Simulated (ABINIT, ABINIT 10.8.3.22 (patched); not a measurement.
# K2LiAlH6 (Fm-3m): changed settings of a GW run in ABINIT

A base run on K2LiAlH6 (Fm-3m), then changed inputs.

Calculated with ABINIT 10.8.3.22 (patched build); LDA and many-body steps on it, plane waves.

Most raw output is cut from this account.

## Step 1: Starting point

The structure is cubic, space group Fm-3m (No. 225). The conventional cell has a = 7.761 Å, b = 7.761 Å, c = 7.761 Å, α = 90.00°, β = 90.00°, γ = 90.00°. Nearest to K lie 12 H at 2.75 Å. Nearest to Li lie 6 H at 2.11 Å. Nearest to Al lie 6 H at 1.77 Å. Nearest to H lie 1 Al at 1.77 Å and 1 Li at 2.11 Å and 4 H at 2.50 Å and 4 K at 2.75 Å. Farther neighbours are not listed.

The cell and positions are those that the Materials Project relaxed with its own functionals (PBE, PBE+U or r2SCAN), kept fixed.

## Step 2: Screening, 2×2×2 mesh, 54 bands, screening to 87.1 eV

This step: ABINIT 10.8.3.22 (patched build); RPA screening on LDA, plane waves, norm-conserving pseudopotentials.

The RPA dielectric matrix is built and inverted for each q.

run.abi

```
acell 3*1.0 Angstrom
rprim 
  -0.000000000000 3.880349530400 3.880349530400
  3.880349530400 0.000000000000 3.880349530400
  3.880349530400 3.880349530400 0.000000000000
ntypat 4
znucl 19 3 13 1
natom 10
typat 1 1 2 3 4 4 4 4 4 4
xred 
  0.750000000000 0.750000000000 0.750000000000
  0.250000000000 0.250000000000 0.250000000000
  0.500000000000 0.500000000000 0.500000000000
  0.000000000000 -0.000000000000 -0.000000000000
  0.772107360000 0.227892640000 0.227892640000
  0.772107360000 0.227892640000 0.772107360000
  0.227892640000 0.772107360000 0.772107360000
  0.227892640000 0.772107360000 0.227892640000
  0.227892640000 0.227892640000 0.772107360000
  0.772107360000 0.772107360000 0.227892640000
pp_dirpath "pseudos"
pseudos "K.upf, Li.upf, Al.upf, H.upf"
ecut 33
ngkpt 2 2 2
nshiftk 1
shiftk 0 0 0
kptopt 1
chksymbreak 0
istwfk *1
occopt 1
irdwfk 1
optdriver 3
nband 54
ecuteps 3.2
inclvkb 2
awtr 1
symchi 1
indata_prefix "in"
outdata_prefix "out"
tmpdata_prefix "tmp"
```

Started as:

```
abinit run.abi > log
```

Wall time 17 s (1 MPI rank of Arm Neoverse V1, shared host); peak memory 0.29 GiB.

This step gave:

- ε∞ with local fields, on this mesh, along the program's q direction: 4.217
- the same without local fields: 4.817
- plasma frequency: 18.81 eV
- plane waves in the screening matrix: 181

Local fields lower ε∞ by 12 %. On a Γ-centred mesh this coarse the value itself is usually too large, while a short band sum pulls it down.

## Step 3: Base

The self-energy is evaluated for the states that the input lists, and the levels follow from it, in one-shot runs by the linearised quasiparticle equation.

This step: G0W0 on LDA, plane waves, norm-conserving pseudopotentials.

Edit run.abi of step 2 so:

```diff
@@ -31,8 +31,17 @@
 irdwfk 1
-optdriver 3
+optdriver 4
 nband 54
+gwcalctyp 0
+ecutsigx 33
+symsigma 1
+nkptgw 2
+kptgw 
+  0.5000000000 0.5000000000 0.0000000000
+  0.0000000000 0.0000000000 0.0000000000
+bdgw 
+  14 18
+  14 19
 ecuteps 3.2
-inclvkb 2
-awtr 1
-symchi 1
+irdscr 1
+ppmodel 1
 indata_prefix "in"
```

Started as:

```
abinit run.abi > log
```

Elapsed: 9.1 s, on 1 MPI rank; peak memory 0.3 GiB.

This step gave:

| Quantity | Value |
| --- | --- |
| G0W0 gap on the points computed | 4.071 eV |
| starting gap on the mesh | 2.154 eV |
| k of the valence top | 0.5, 0.5, 0 |
| k of the conduction bottom | 0, 0, 0 |
| Z at the valence top | 0.805 |
| Z at the conduction bottom | 0.83 |
| least direct G0W0 gap on the computed points | 4.608 eV |

The gap on the mesh goes from 2.15 eV to 4.07 eV, a correction of +1.92 eV.

## Step 4: No symmetry in the self-energy

Edit run.abi of step 3 so:

```diff
@@ -35,3 +35,3 @@
 ecutsigx 33
-symsigma 1
+symsigma 0
 nkptgw 2
```

Started as:

```
abinit run.abi > log
```

Elapsed: 16 s, on 1 MPI rank; peak memory 0.3 GiB.

This step gave:

| Quantity | Value |
| --- | --- |
| G0W0 gap on the points computed | 4.071 eV |
| starting gap on the mesh | 2.154 eV |
| k of the valence top | 0.5, 0.5, 0 |
| k of the conduction bottom | 0, 0, 0 |
| Z at the valence top | 0.805 |
| Z at the conduction bottom | 0.83 |
| least direct G0W0 gap on the computed points | 4.604 eV |

Against G0W0 in ABINIT (2×2×2 mesh, 54 bands, screening to 87.1 eV, Godby-Needs plasmon pole), the gap moves by +0.000 eV.

## Step 5: Smaller part of the screening matrix

Edit run.abi of step 4 so:

```diff
@@ -35,3 +35,3 @@
 ecutsigx 33
-symsigma 0
+symsigma 1
 nkptgw 2
@@ -43,3 +43,3 @@
   14 19
-ecuteps 3.2
+ecuteps 0.8
 irdscr 1
```

Started as:

```
abinit run.abi > log
```

Run time: 5.8 s. Hardware: 1 MPI rank; peak memory 0.29 GiB.

Numbers from this step:

| Quantity | Value |
| --- | --- |
| G0W0 gap on the points computed | 4.094 eV |
| starting gap on the mesh | 2.154 eV |
| k of the valence top | 0.5, 0.5, 0 |
| k of the conduction bottom | 0, 0, 0 |
| Z at the valence top | 0.832 |
| Z at the conduction bottom | 0.836 |
| least direct G0W0 gap on the computed points | 4.642 eV |

## Step 6: Broadening of the poles

Edit run.abi of step 5 so:

```diff
@@ -43,5 +43,6 @@
   14 19
-ecuteps 0.8
+ecuteps 3.2
 irdscr 1
 ppmodel 1
+zcut 1.0 eV
 indata_prefix "in"
```

Started as:

```
abinit run.abi > log
```

It took 9 s on 1 MPI rank; peak memory 0.3 GiB.

Numbers from this step:

- G0W0 gap on the points computed: 4.071 eV
- starting gap on the mesh: 2.154 eV
- k of the valence top: 0.5, 0.5, 0
- k of the conduction bottom: 0, 0, 0
- least direct G0W0 gap on the computed points: 4.608 eV

Against G0W0 in ABINIT (2×2×2 mesh, 54 bands, screening to 87.1 eV, Godby-Needs plasmon pole), the gap moves by +0.000 eV.

## Step 7: Exchange cutoff

Edit run.abi of step 6 so:

```diff
@@ -34,3 +34,3 @@
 gwcalctyp 0
-ecutsigx 33
+ecutsigx 66
 symsigma 1
@@ -46,3 +46,2 @@
 ppmodel 1
-zcut 1.0 eV
 indata_prefix "in"
```

Started as:

```
abinit run.abi > log
```

It took 12 s on 1 MPI rank; peak memory 0.64 GiB.

Numbers from this step:

| Property | Result |
| --- | --- |
| G0W0 gap on the points computed | 4.071 eV |
| starting gap on the mesh | 2.154 eV |
| k of the valence top | 0.5, 0.5, 0 |
| k of the conduction bottom | 0, 0, 0 |
| Z at the valence top | 0.805 |
| Z at the conduction bottom | 0.83 |
| least direct G0W0 gap on the computed points | 4.608 eV |

## Step 8: Exchange cutoff of one hartree

Edit run.abi of step 7 so:

```diff
@@ -34,3 +34,3 @@
 gwcalctyp 0
-ecutsigx 66
+ecutsigx 1
 symsigma 1
```

Started as:

```
abinit run.abi > log
```

It took 4.4 s on 1 MPI rank; peak memory 0.25 GiB.

The run ended normally, though the input holds a fault or crude settings.

The fault put into this input: exchange cutoff of one hartree. It printed a gap of 3.20 eV, an artefact of the input.

## Step 9: Screening cutoff above the file's

Edit run.abi of step 8 so:

```diff
@@ -34,3 +34,3 @@
 gwcalctyp 0
-ecutsigx 1
+ecutsigx 33
 symsigma 1
@@ -43,3 +43,3 @@
   14 19
-ecuteps 3.2
+ecuteps 12.8
 irdscr 1
```

Started as:

```
abinit run.abi > log
```

The job ended after 9.1 s (1 MPI rank; peak memory 0.3 GiB).

The run ended normally, though the input holds a fault or crude settings.

The fault put into this input: screening cutoff above the file's. It printed a gap of 4.07 eV, the value of the sound run: the program fell back on what its files hold, so an unchanged gap is no proof of convergence.

## Step 10: Side by side

Times are wall times on 1 MPI rank of Arm Neoverse V1, shared host, good to a factor of about two. A run's time includes the screening step that it read.

| run | mesh | bands | screening cutoff (eV) | DFT gap (eV) | gap on the mesh (eV) | direct (eV) | ε∞ used | time |
| --- | --- | --- | --- | --- | --- | --- | --- | --- |
| base | 2×2×2 | 54 | 87.1 | 2.154 | 4.071 | 4.608 | 4.22 | 26 s |
| no symmetry in the self-energy | 2×2×2 | 54 | 87.1 | 2.154 | 4.071 | 4.604 | 4.22 | 33 s |
| smaller part of the screening matrix | 2×2×2 | 54 | 21.8 | 2.154 | 4.094 | 4.642 | 4.22 | 23 s |
| broadening of the poles | 2×2×2 | 54 | 87.1 | 2.154 | 4.071 | 4.608 | 4.22 | 26 s |
| exchange cutoff | 2×2×2 | 54 | 87.1 | 2.154 | 4.071 | 4.608 | 4.22 | 29 s |

## Step 11: Results

- base: 4.071 eV
- no symmetry in the self-energy: 4.071 eV
- smaller part of the screening matrix: 4.094 eV
- broadening of the poles: 4.071 eV
- exchange cutoff: 4.071 eV
- known limits: not at the basis limit; coarse k mesh

What this shows: No symmetry in the self-energy: no change against base (keys changed: symsigma). Smaller part of the screening matrix: +0.023 eV against base (keys changed: ecuteps). Broadening of the poles: no change against base (keys changed: zcut). Exchange cutoff: no change against base (keys changed: ecutsigx). Bands and cutoff are finite, so the gap is not at the basis limit. The miss can reach some tenths of an eV and take either sign; the mesh is an error of its own. In the G0W0 runs levels were corrected at 2 k points alone, so a gap called «on the mesh» is the least over those, and an edge elsewhere would be missed. The 2×2×2 mesh is coarse for this cell, which bears on the long-range parts of exchange and screening.

[Paths, hosts, dates, memory and timing lines, banners, echoed tables and standing remarks are left out of the program output.]

[Logs are printed without paths, hosts, clocks, repeated set-up lines and the standing remarks that a program may print on its own settings, such as how far it seeks lower states.]

[Runs of the session that timed out or met a known fault of the program may be left out.]

[Hosts, paths, dates, database ids (printed as entryN), source tags and the programs' standing remarks are cut or masked in the printed files.]

[G0W0 gaps are taken among the corrected bands and points alone; a level outside them can change the order at an edge.]

[Where the unnamed code stands beside ABINIT at settings called matched, ABINIT's density can come from a denser mesh and the files from another edition; pairs whose starting gaps differed by over 0.03 eV were left out, so agreement reads better than it is.]
